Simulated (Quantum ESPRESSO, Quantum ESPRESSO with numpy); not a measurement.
**GaN: deformation potentials from strained cells**

Aim: how do the band edges of GaN move and split under small strains? The cell was relaxed beforehand at this level; its volume lies 3.5 % under that of the starting entry.

Calculated with Quantum ESPRESSO 7.5; DFT LDA, scalar-relativistic, plane waves, PseudoDojo norm-conserving pseudopotentials.

This is a report of a sequence of runs, with most program output left out.

### Step 1. Starting point

The structure is cubic, space group F-43m (No. 216). Conventional cell: a = 4.453 Å, b = 4.453 Å, c = 4.453 Å, α = 90.00°, β = 90.00°, γ = 90.00°. Nearest to Ga lie 4 N at 1.93 Å. Nearest to N lie 4 Ga at 1.93 Å. Farther neighbours and most contacts between anions are not listed.

### Step 2. Ground state

The self-consistent density of the unstrained cell, on which its band runs build.

The input, scf.in:

```
&CONTROL
  calculation = 'scf'
  prefix      = 'x'
  outdir      = './tmp'
  pseudo_dir  = './pseudo'
  tprnfor     = .true.
  tstress     = .true.
/
&SYSTEM
  ibrav       = 0
  nat         = 2
  ntyp        = 2
  ecutwfc     = 84.0
  occupations = 'fixed'
  nbnd        = 11
/
&ELECTRONS
  conv_thr         = 1.0d-12
  mixing_beta      = 0.7
  electron_maxstep = 100
/
ATOMIC_SPECIES
 Ga     69.7230  Ga.upf
 N      14.0070  N.upf
CELL_PARAMETERS angstrom
     0.000000000    2.226519994    2.226519994
     2.226519994    0.000000000    2.226519994
     2.226519994    2.226519994    0.000000000
ATOMIC_POSITIONS crystal
 Ga     0.000000000   0.000000000   0.000000000
 N      0.750000000   0.750000000   0.750000000
K_POINTS automatic
 10 10 10 0 0 0
```

On the command line:

```sh
$ OMP_NUM_THREADS=1 mpirun -n 4 pw.x -nk 4 -in scf.in > scf.out
```

Run time: 7.1 s. Hardware: 4 MPI ranks of Arm Neoverse V1, shared host; peak memory 0.08 GiB; 28 s of CPU time.

This step gave:

```yaml
free_energy: -2361.2607 eV
energy_per_atom: -1180.6304 eV
volume_per_atom: 11.04 Å³
pressure: -0.006000 GPa
gap_on_the_ground_state_mesh: 2.009 eV
```

At this level the gap is 2.01 eV on the k-mesh of the self-consistent run, which can miss the band edges.

### Step 3. Curvature at the band edges

The curvature is taken from levels at small steps around each extremum, in 13 directions and at two step lengths.

The input, bands.in:

```
&CONTROL
  verbosity = 'high'
  calculation = 'bands'
  prefix      = 'x'
  outdir      = './tmp'
  pseudo_dir  = './pseudo'
/
&SYSTEM
  nbnd = 17
  ibrav       = 0
  nat         = 2
  ntyp        = 2
  ecutwfc     = 84.0
  occupations = 'fixed'
/
&ELECTRONS
  diago_full_acc = .true.
  diago_thr_init = 1.0d-9
  conv_thr         = 1.0d-12
  mixing_beta      = 0.7
  electron_maxstep = 100
/
ATOMIC_SPECIES
 Ga     69.7230  Ga.upf
 N      14.0070  N.upf
CELL_PARAMETERS angstrom
     0.000000000    2.226519994    2.226519994
     2.226519994    0.000000000    2.226519994
     2.226519994    2.226519994    0.000000000
ATOMIC_POSITIONS crystal
 Ga     0.000000000   0.000000000   0.000000000
 N      0.750000000   0.750000000   0.750000000
K_POINTS crystal
 106
   0.000000000  0.000000000  0.000000000 1
   0.000000000  0.002834893  0.002834893 1
   0.002834893  0.000000000  0.002834893 1
   0.002834893  0.002834893  0.000000000 1
   0.002004572  0.002004572  0.004009145 1
  -0.002004572  0.002004572  0.000000000 1
   0.002004572  0.004009145  0.002004572 1
  -0.002004572  0.000000000  0.002004572 1
      [... 98 more points cut here ...]
```

On the command line:

```sh
$ OMP_NUM_THREADS=1 mpirun -n 4 pw.x -nk 4 -in bands.in > bands.out
```

Elapsed: 9.6 s, on 4 MPI ranks; peak memory 0.09 GiB; 38 s of CPU time.

Numbers from this step:

- gap: 2.009 eV
- least direct gap at the extrema: 2.009 eV

Principal masses from central differences at 0.008 and 0.03 1/Å; none where several bands meet, where no mass tensor could be fitted or where the gap at the point is too small for a parabola; 0.04 and 0.08 1/Å away from Γ, extrapolated to zero step, since the plane-wave count jumps with k. Band extrema:

```tsv
band	point	k1	k2	k3	valleys in the zone	degeneracy	E - E_VBM (eV)	direct gap there (eV)	m1 (m_e)	m2 (m_e)	m3 (m_e)	DOS mass of one valley (m_e)	conductivity mass (m_e)	non-parabolicity (1/eV)
conduction	Γ	0	0	0	1	1	2.009	2.009	0.181	0.181	0.181	0.181	0.181	-
valence	Γ	0	0	0	1	3	0	2.009	-	-	-	-	-	-
```

The refined gap is 2.009 eV, within a few meV of the value on the ground-state mesh. The valence top is threefold here, which spin–orbit coupling would split.

### Step 4. Ground state of the strained cell: uniform, +1 %

Uniform scaling of the cell gives the volume potentials and the stiffness against it.

The cell differs from the one that the last finished run ended in (a 3.149 → 3.180 Å, b 3.149 → 3.180 Å, c 3.149 → 3.180 Å).

scf.in, as its differences from that of step 2:

```diff
@@ -17,3 +17,3 @@
 &ELECTRONS
-  conv_thr         = 1.0d-12
+  conv_thr         = 1.0d-10
   mixing_beta      = 0.7
@@ -25,5 +25,5 @@
 CELL_PARAMETERS angstrom
-     0.000000000    2.226519994    2.226519994
-     2.226519994    0.000000000    2.226519994
-     2.226519994    2.226519994    0.000000000
+     0.000000000    2.248785194    2.248785194
+     2.248785194    0.000000000    2.248785194
+     2.248785194    2.248785194    0.000000000
 ATOMIC_POSITIONS crystal
@@ -32,2 +32,2 @@
 K_POINTS automatic
- 10 10 10 0 0 0
+ 8 8 8 0 0 0
```

On the command line:

```sh
$ OMP_NUM_THREADS=1 mpirun -n 4 pw.x -nk 4 -in scf.in > scf.out
```

Elapsed: 4.3 s, on 4 MPI ranks; peak memory 0.27 GiB.

The run ends at a pressure of -5.69 GPa.

### Step 5. Strained cell: uniform, +1 %

The levels at the band extrema in this cell.

The input, bands.in:

```
&CONTROL
  verbosity = 'high'
  calculation = 'bands'
  prefix      = 'x'
  outdir      = './tmp'
  pseudo_dir  = './pseudo'
/
&SYSTEM
  nbnd = 17
  ibrav       = 0
  nat         = 2
  ntyp        = 2
  ecutwfc     = 84.0
  occupations = 'fixed'
/
&ELECTRONS
  diago_full_acc = .true.
  diago_thr_init = 1.0d-9
  conv_thr         = 1.0d-10
  mixing_beta      = 0.7
  electron_maxstep = 100
/
ATOMIC_SPECIES
 Ga     69.7230  Ga.upf
 N      14.0070  N.upf
CELL_PARAMETERS angstrom
     0.000000000    2.248785194    2.248785194
     2.248785194    0.000000000    2.248785194
     2.248785194    2.248785194    0.000000000
ATOMIC_POSITIONS crystal
 Ga     0.000000000   0.000000000   0.000000000
 N      0.750000000   0.750000000   0.750000000
K_POINTS crystal
 2
   0.000000000  0.000000000  0.000000000 1
   0.000000000  0.000000000  0.000000000 1
```

On the command line:

```sh
$ OMP_NUM_THREADS=1 mpirun -n 4 pw.x -nk 4 -in bands.in > bands.out
```

Wall time 1.1 s (4 MPI ranks); peak memory 0.27 GiB; 4.3 s of CPU time.

From the highest filled level of the list; bands 1 to 9 are filled. Levels at the listed points:

```tsv
k1	k2	k3	band 7 (eV)	band 8 (eV)	band 9 (eV)	band 10 (eV)	band 11 (eV)	band 12 (eV)
0	0	0	0	0	0	1.811	10.2	10.2
0	0	0	0	0	0	1.811	10.2	10.2
```

### Step 6. Ground state of the strained cell: uniform, -1 %

The same strain reversed: the difference of the two runs gives the linear term.

The cell differs from the one that the last finished run ended in (a 3.180 → 3.117 Å, b 3.180 → 3.117 Å, c 3.180 → 3.117 Å).

scf.in, as its differences from that of step 4:

```diff
@@ -25,5 +25,5 @@
 CELL_PARAMETERS angstrom
-     0.000000000    2.248785194    2.248785194
-     2.248785194    0.000000000    2.248785194
-     2.248785194    2.248785194    0.000000000
+     0.000000000    2.204254794    2.204254794
+     2.204254794    0.000000000    2.204254794
+     2.204254794    2.204254794    0.000000000
 ATOMIC_POSITIONS crystal
```

On the command line:

```sh
$ OMP_NUM_THREADS=1 mpirun -n 4 pw.x -nk 4 -in scf.in > scf.out
```

Elapsed: 4.5 s, on 4 MPI ranks; peak memory 0.27 GiB.

The run ends at a pressure of 6.52 GPa.

### Step 7. Strained cell: uniform, -1 %

bands.in, as its differences from that of step 5:

```diff
@@ -26,5 +26,5 @@
 CELL_PARAMETERS angstrom
-     0.000000000    2.248785194    2.248785194
-     2.248785194    0.000000000    2.248785194
-     2.248785194    2.248785194    0.000000000
+     0.000000000    2.204254794    2.204254794
+     2.204254794    0.000000000    2.204254794
+     2.204254794    2.204254794    0.000000000
 ATOMIC_POSITIONS crystal
```

On the command line:

```sh
$ OMP_NUM_THREADS=1 mpirun -n 4 pw.x -nk 4 -in bands.in > bands.out
```

It took 1.1 s on 4 MPI ranks; peak memory 0.27 GiB; 4.2 s of CPU time.

From the highest filled level of the list; bands 1 to 9 are filled. Levels at the listed points:

```tsv
k1	k2	k3	band 7 (eV)	band 8 (eV)	band 9 (eV)	band 10 (eV)	band 11 (eV)	band 12 (eV)
0	0	0	0	0	0	2.209	10.58	10.58
0	0	0	0	0	0	2.209	10.58	10.58
```

### Step 8. Ground state of the strained cell: along z, +1 %

A stretch along z lowers the symmetry: it can split degenerate edges and shift valleys on the z axis against those on x and y.

The cell differs from the one that the last finished run ended in (a 3.117 → 3.165 Å, b 3.117 → 3.165 Å, c 3.117 → 3.149 Å, γ 60.0 → 59.7°).

scf.in, as its differences from that of step 6:

```diff
@@ -25,5 +25,5 @@
 CELL_PARAMETERS angstrom
-     0.000000000    2.204254794    2.204254794
-     2.204254794    0.000000000    2.204254794
-     2.204254794    2.204254794    0.000000000
+     0.000000000    2.226519994    2.248785194
+     2.226519994    0.000000000    2.248785194
+     2.226519994    2.226519994    0.000000000
 ATOMIC_POSITIONS crystal
```

On the command line:

```sh
$ OMP_NUM_THREADS=1 mpirun -n 4 pw.x -nk 4 -in scf.in > scf.out
```

Wall time 7.5 s (4 MPI ranks); peak memory 0.27 GiB.

The run ends at a pressure of -2.00 GPa.

### Step 9. Strained cell: along z, +1 %

bands.in, as its differences from that of step 7:

```diff
@@ -26,5 +26,5 @@
 CELL_PARAMETERS angstrom
-     0.000000000    2.204254794    2.204254794
-     2.204254794    0.000000000    2.204254794
-     2.204254794    2.204254794    0.000000000
+     0.000000000    2.226519994    2.248785194
+     2.226519994    0.000000000    2.248785194
+     2.226519994    2.226519994    0.000000000
 ATOMIC_POSITIONS crystal
```

On the command line:

```sh
$ OMP_NUM_THREADS=1 mpirun -n 4 pw.x -nk 4 -in bands.in > bands.out
```

It took 1.2 s on 4 MPI ranks; peak memory 0.27 GiB.

From the highest filled level of the list; bands 1 to 9 are filled. Levels at the listed points:

```tsv
k1	k2	k3	band 7 (eV)	band 8 (eV)	band 9 (eV)	band 10 (eV)	band 11 (eV)	band 12 (eV)
0	0	0	-0.0485	0	0	1.927	10.3	10.3
0	0	0	-0.0485	0	0	1.927	10.3	10.3
```

### Step 10. Ground state of the strained cell: along z, -1 %

The cell differs from the one that the last finished run ended in (a 3.165 → 3.133 Å, b 3.165 → 3.133 Å, α 60.2 → 59.8°, β 60.2 → 59.8°, γ 59.7 → 60.3°).

scf.in, as its differences from that of step 8:

```diff
@@ -25,4 +25,4 @@
 CELL_PARAMETERS angstrom
-     0.000000000    2.226519994    2.248785194
-     2.226519994    0.000000000    2.248785194
+     0.000000000    2.226519994    2.204254794
+     2.226519994    0.000000000    2.204254794
      2.226519994    2.226519994    0.000000000
```

On the command line:

```sh
$ OMP_NUM_THREADS=1 mpirun -n 4 pw.x -nk 4 -in scf.in > scf.out
```

Elapsed: 8.2 s, on 4 MPI ranks; peak memory 0.27 GiB.

The run ends at a pressure of 2.06 GPa.

### Step 11. Strained cell: along z, -1 %

bands.in, as its differences from that of step 9:

```diff
@@ -26,4 +26,4 @@
 CELL_PARAMETERS angstrom
-     0.000000000    2.226519994    2.248785194
-     2.226519994    0.000000000    2.248785194
+     0.000000000    2.226519994    2.204254794
+     2.226519994    0.000000000    2.204254794
      2.226519994    2.226519994    0.000000000
```

On the command line:

```sh
$ OMP_NUM_THREADS=1 mpirun -n 4 pw.x -nk 4 -in bands.in > bands.out
```

It took 1.2 s on 4 MPI ranks; peak memory 0.27 GiB.

From the highest filled level of the list; bands 1 to 9 are filled. Levels at the listed points:

```tsv
k1	k2	k3	band 7 (eV)	band 8 (eV)	band 9 (eV)	band 10 (eV)	band 11 (eV)	band 12 (eV)
0	0	0	-0.0477	-0.0477	0	2.044	10.4	10.43
0	0	0	-0.0477	-0.0477	0	2.044	10.4	10.43
```

### Step 12. Ground state of the strained cell: shear along [111], +1 %

A shear along [111] gives the trigonal potential and C44. The ions follow it, since the sublattices can shift against each other.

The cell differs from the one that the last finished run ended in (a 3.133 → 3.181 Å, b 3.133 → 3.181 Å, c 3.149 → 3.181 Å, α 59.8 → 58.7°, β 59.8 → 58.7°, γ 60.3 → 58.7°).

The input, relax.in:

```
&CONTROL
  calculation   = 'relax'
  prefix        = 'x'
  outdir        = './tmp'
  pseudo_dir    = './pseudo'
  tprnfor       = .true.
  tstress       = .true.
  forc_conv_thr = 1.5d-04
  etot_conv_thr = 1.0d-06
  nstep         = 40
/
&SYSTEM
  ibrav       = 0
  nat         = 2
  ntyp        = 2
  ecutwfc     = 84.0
  occupations = 'fixed'
  nbnd        = 11
/
&ELECTRONS
  conv_thr         = 1.0d-10
  mixing_beta      = 0.7
  electron_maxstep = 100
/
&IONS
/
ATOMIC_SPECIES
 Ga     69.7230  Ga.upf
 N      14.0070  N.upf
CELL_PARAMETERS angstrom
     0.044530400    2.248785194    2.248785194
     2.248785194    0.044530400    2.248785194
     2.248785194    2.248785194    0.044530400
ATOMIC_POSITIONS crystal
 Ga     0.000000000   0.000000000   0.000000000
 N      0.750000000   0.750000000   0.750000000
K_POINTS automatic
 8 8 8 0 0 0
```

On the command line:

```sh
$ OMP_NUM_THREADS=1 mpirun -n 4 pw.x -nk 4 -in relax.in > relax.out
```

It took 22 s on 4 MPI ranks; peak memory 0.27 GiB.

The relaxation ends 1.6 meV an atom lower, with a largest force of 2.3e-4 eV/Å.

### Step 13. Strained cell: shear along [111], +1 %

The input, bands.in:

```
&CONTROL
  verbosity = 'high'
  calculation   = 'bands'
  prefix        = 'x'
  outdir        = './tmp'
  pseudo_dir    = './pseudo'
/
&SYSTEM
  nbnd = 17
  ibrav       = 0
  nat         = 2
  ntyp        = 2
  ecutwfc     = 84.0
  occupations = 'fixed'
/
&ELECTRONS
  diago_full_acc = .true.
  diago_thr_init = 1.0d-9
  conv_thr         = 1.0d-10
  mixing_beta      = 0.7
  electron_maxstep = 100
/
ATOMIC_SPECIES
 Ga     69.7230  Ga.upf
 N      14.0070  N.upf
CELL_PARAMETERS angstrom
     0.044530400    2.248785194    2.248785194
     2.248785194    0.044530400    2.248785194
     2.248785194    2.248785194    0.044530400
ATOMIC_POSITIONS crystal
 Ga    -0.001455303  -0.001455303  -0.001455303
 N      0.751455303   0.751455303   0.751455303
K_POINTS crystal
 2
   0.000000000  0.000000000  0.000000000 1
   0.000000000  0.000000000  0.000000000 1
```

On the command line:

```sh
$ OMP_NUM_THREADS=1 mpirun -n 4 pw.x -nk 4 -in bands.in > bands.out
```

It took 1.2 s on 4 MPI ranks; peak memory 0.27 GiB.

From the highest filled level of the list; bands 1 to 9 are filled. Levels at the listed points:

```tsv
k1	k2	k3	band 7 (eV)	band 8 (eV)	band 9 (eV)	band 10 (eV)	band 11 (eV)	band 12 (eV)
0	0	0	-0.2136	0	0	1.913	9.889	10.55
0	0	0	-0.2136	0	0	1.913	9.889	10.55
```

### Step 14. Ground state of the strained cell: shear along [111], -1 %

The opposite sign, so that central differences cancel the even orders.

The cell differs from the one that the last finished run ended in (a 3.181 → 3.118 Å, b 3.181 → 3.118 Å, c 3.181 → 3.118 Å, α 58.7 → 61.3°, β 58.7 → 61.3°, γ 58.7 → 61.3°).

relax.in, as its differences from that of step 12:

```diff
@@ -30,5 +30,5 @@
 CELL_PARAMETERS angstrom
-     0.044530400    2.248785194    2.248785194
-     2.248785194    0.044530400    2.248785194
-     2.248785194    2.248785194    0.044530400
+    -0.044530400    2.204254794    2.204254794
+     2.204254794   -0.044530400    2.204254794
+     2.204254794    2.204254794   -0.044530400
 ATOMIC_POSITIONS crystal
```

On the command line:

```sh
$ OMP_NUM_THREADS=1 mpirun -n 4 pw.x -nk 4 -in relax.in > relax.out
```

It took 22 s on 4 MPI ranks; peak memory 0.27 GiB; 86 s of CPU time.

The relaxation ends 2.2 meV an atom lower, with a largest force of 2.1e-4 eV/Å.

### Step 15. Strained cell: shear along [111], -1 %

bands.in, as its differences from that of step 13:

```diff
@@ -26,8 +26,8 @@
 CELL_PARAMETERS angstrom
-     0.044530400    2.248785194    2.248785194
-     2.248785194    0.044530400    2.248785194
-     2.248785194    2.248785194    0.044530400
+    -0.044530400    2.204254794    2.204254794
+     2.204254794   -0.044530400    2.204254794
+     2.204254794    2.204254794   -0.044530400
 ATOMIC_POSITIONS crystal
- Ga    -0.001455303  -0.001455303  -0.001455303
- N      0.751455303   0.751455303   0.751455303
+ Ga     0.001631024   0.001631024   0.001631024
+ N      0.748368976   0.748368976   0.748368976
 K_POINTS crystal
```

On the command line:

```sh
$ OMP_NUM_THREADS=1 mpirun -n 4 pw.x -nk 4 -in bands.in > bands.out
```

Run time: 1.2 s. Hardware: 4 MPI ranks; peak memory 0.27 GiB; 4.3 s of CPU time.

From the highest filled level of the list; bands 1 to 9 are filled. Levels at the listed points:

```tsv
k1	k2	k3	band 7 (eV)	band 8 (eV)	band 9 (eV)	band 10 (eV)	band 11 (eV)	band 12 (eV)
0	0	0	-0.195	-0.195	0	1.857	10.03	10.03
0	0	0	-0.195	-0.195	0	1.857	10.03	10.03
```

### Step 16. Deformation potentials

Levels of different cells share no zero. Differences between bands need none; single edges are taken against the potential at the nuclei.

This step: DFT LDA, scalar-relativistic, plane waves, PseudoDojo norm-conserving pseudopotentials (Quantum ESPRESSO with numpy post-processing).

This step gave:

* bulk modulus: 203.4 GPa
* conduction volume potential: -6.381 eV, from the electrostatic potential at the nuclei
* valence volume potential: 0.253 eV, from the electrostatic potential at the nuclei
* C11: 290 GPa
* C12: 159.4 GPa
* C44: 160.7 GPa
* shear deformation potential b: -1.603 eV (Bir-Pikus, valence band at Γ)
* shear deformation potential d: -3.932 eV (Bir-Pikus, valence band at Γ)
* effective acoustic potentials: 6.38, 5.55 eV, electrons and holes, as the scattering model takes them: the volume part, with a shear part where a uniaxial potential or b and d were obtained; below cubic symmetry the r.m.s. over the strain directions that were run, each counted once
* volume deformation potential of the gap: -6.634 eV, dE_gap/dlnV
* pressure coefficient of the gap: 32.6 meV/GPa

Central differences at +-0.01; hydro per unit volume strain; trig: xy = yz = xz; mean over a degenerate set; potential at the nuclei: smooth potential under a Gaussian of 0.2 Å, mean over atoms; neither reference gives absolute potentials. Deformation, by row:

```tsv
strain	band	point	kx (Å⁻¹)	ky (Å⁻¹)	kz (Å⁻¹)	dE/d(strain), from the electrostatic potential at the nuclei (eV)	the same from the deepest semicore band (eV)	lowest branch less the mean (eV)	highest branch less the mean (eV)
hydro	conduction	Γ	0	0	0	-6.381	-	-	-
hydro	valence	Γ	0	0	0	0.253	-	0	0
zz	conduction	Γ	0	0	0	-6.384	-	-	-
zz	valence	Γ	0	0	0	0.256	-	-3.206	1.603
trig	conduction	Γ	0	0	0	-0.123	-	-	-
trig	valence	Γ	0	0	0	0.003	-	-13.62	6.81
```

One per cent more volume, by uniform scaling, moves the gap of 2.01 eV by -66 meV.

### Step 17. What came out

| Item | Value |
| --- | --- |
| bulk modulus | 203.4 GPa |
| conduction volume potential | -6.381 eV, from the electrostatic potential at the nuclei |
| valence volume potential | 0.253 eV, from the electrostatic potential at the nuclei |
| C11 | 290 GPa |
| C12 | 159.4 GPa |
| C44 | 160.7 GPa |
| shear deformation potential b | -1.603 eV (Bir-Pikus, valence band at Γ) |
| shear deformation potential d | -3.932 eV (Bir-Pikus, valence band at Γ) |
| effective acoustic potentials | 6.38, 5.55 eV, electrons and holes, as the scattering model takes them: the volume part, with a shear part where a uniaxial potential or b and d were obtained; below cubic symmetry the r.m.s. over the strain directions that were run, each counted once |
| volume deformation potential of the gap | -6.634 eV, dE_gap/dlnV |
| pressure coefficient of the gap | 32.6 meV/GPa |

What this shows: The gap changes by -6.63 eV per unit of uniform volume strain, and by 33 meV per GPa of hydrostatic pressure. Uniform shrinking of the cell opens the gap. Differences between bands need no reference. Shifts of a single edge depend on the reference, and the one used here is not absolute. Spin–orbit coupling is left out, which can shift and split bands of the heavier elements.

[Launcher and loader lines and one remark on files are left out of these logs.]

[Logs are printed without paths, hosts, clocks, repeated set-up lines and the standing remarks that a program may print on its own settings, such as how far it seeks lower states.]

[Hosts, paths, dates, database ids (printed as entryN), source tags and the programs' standing remarks are cut or masked in the printed files.]
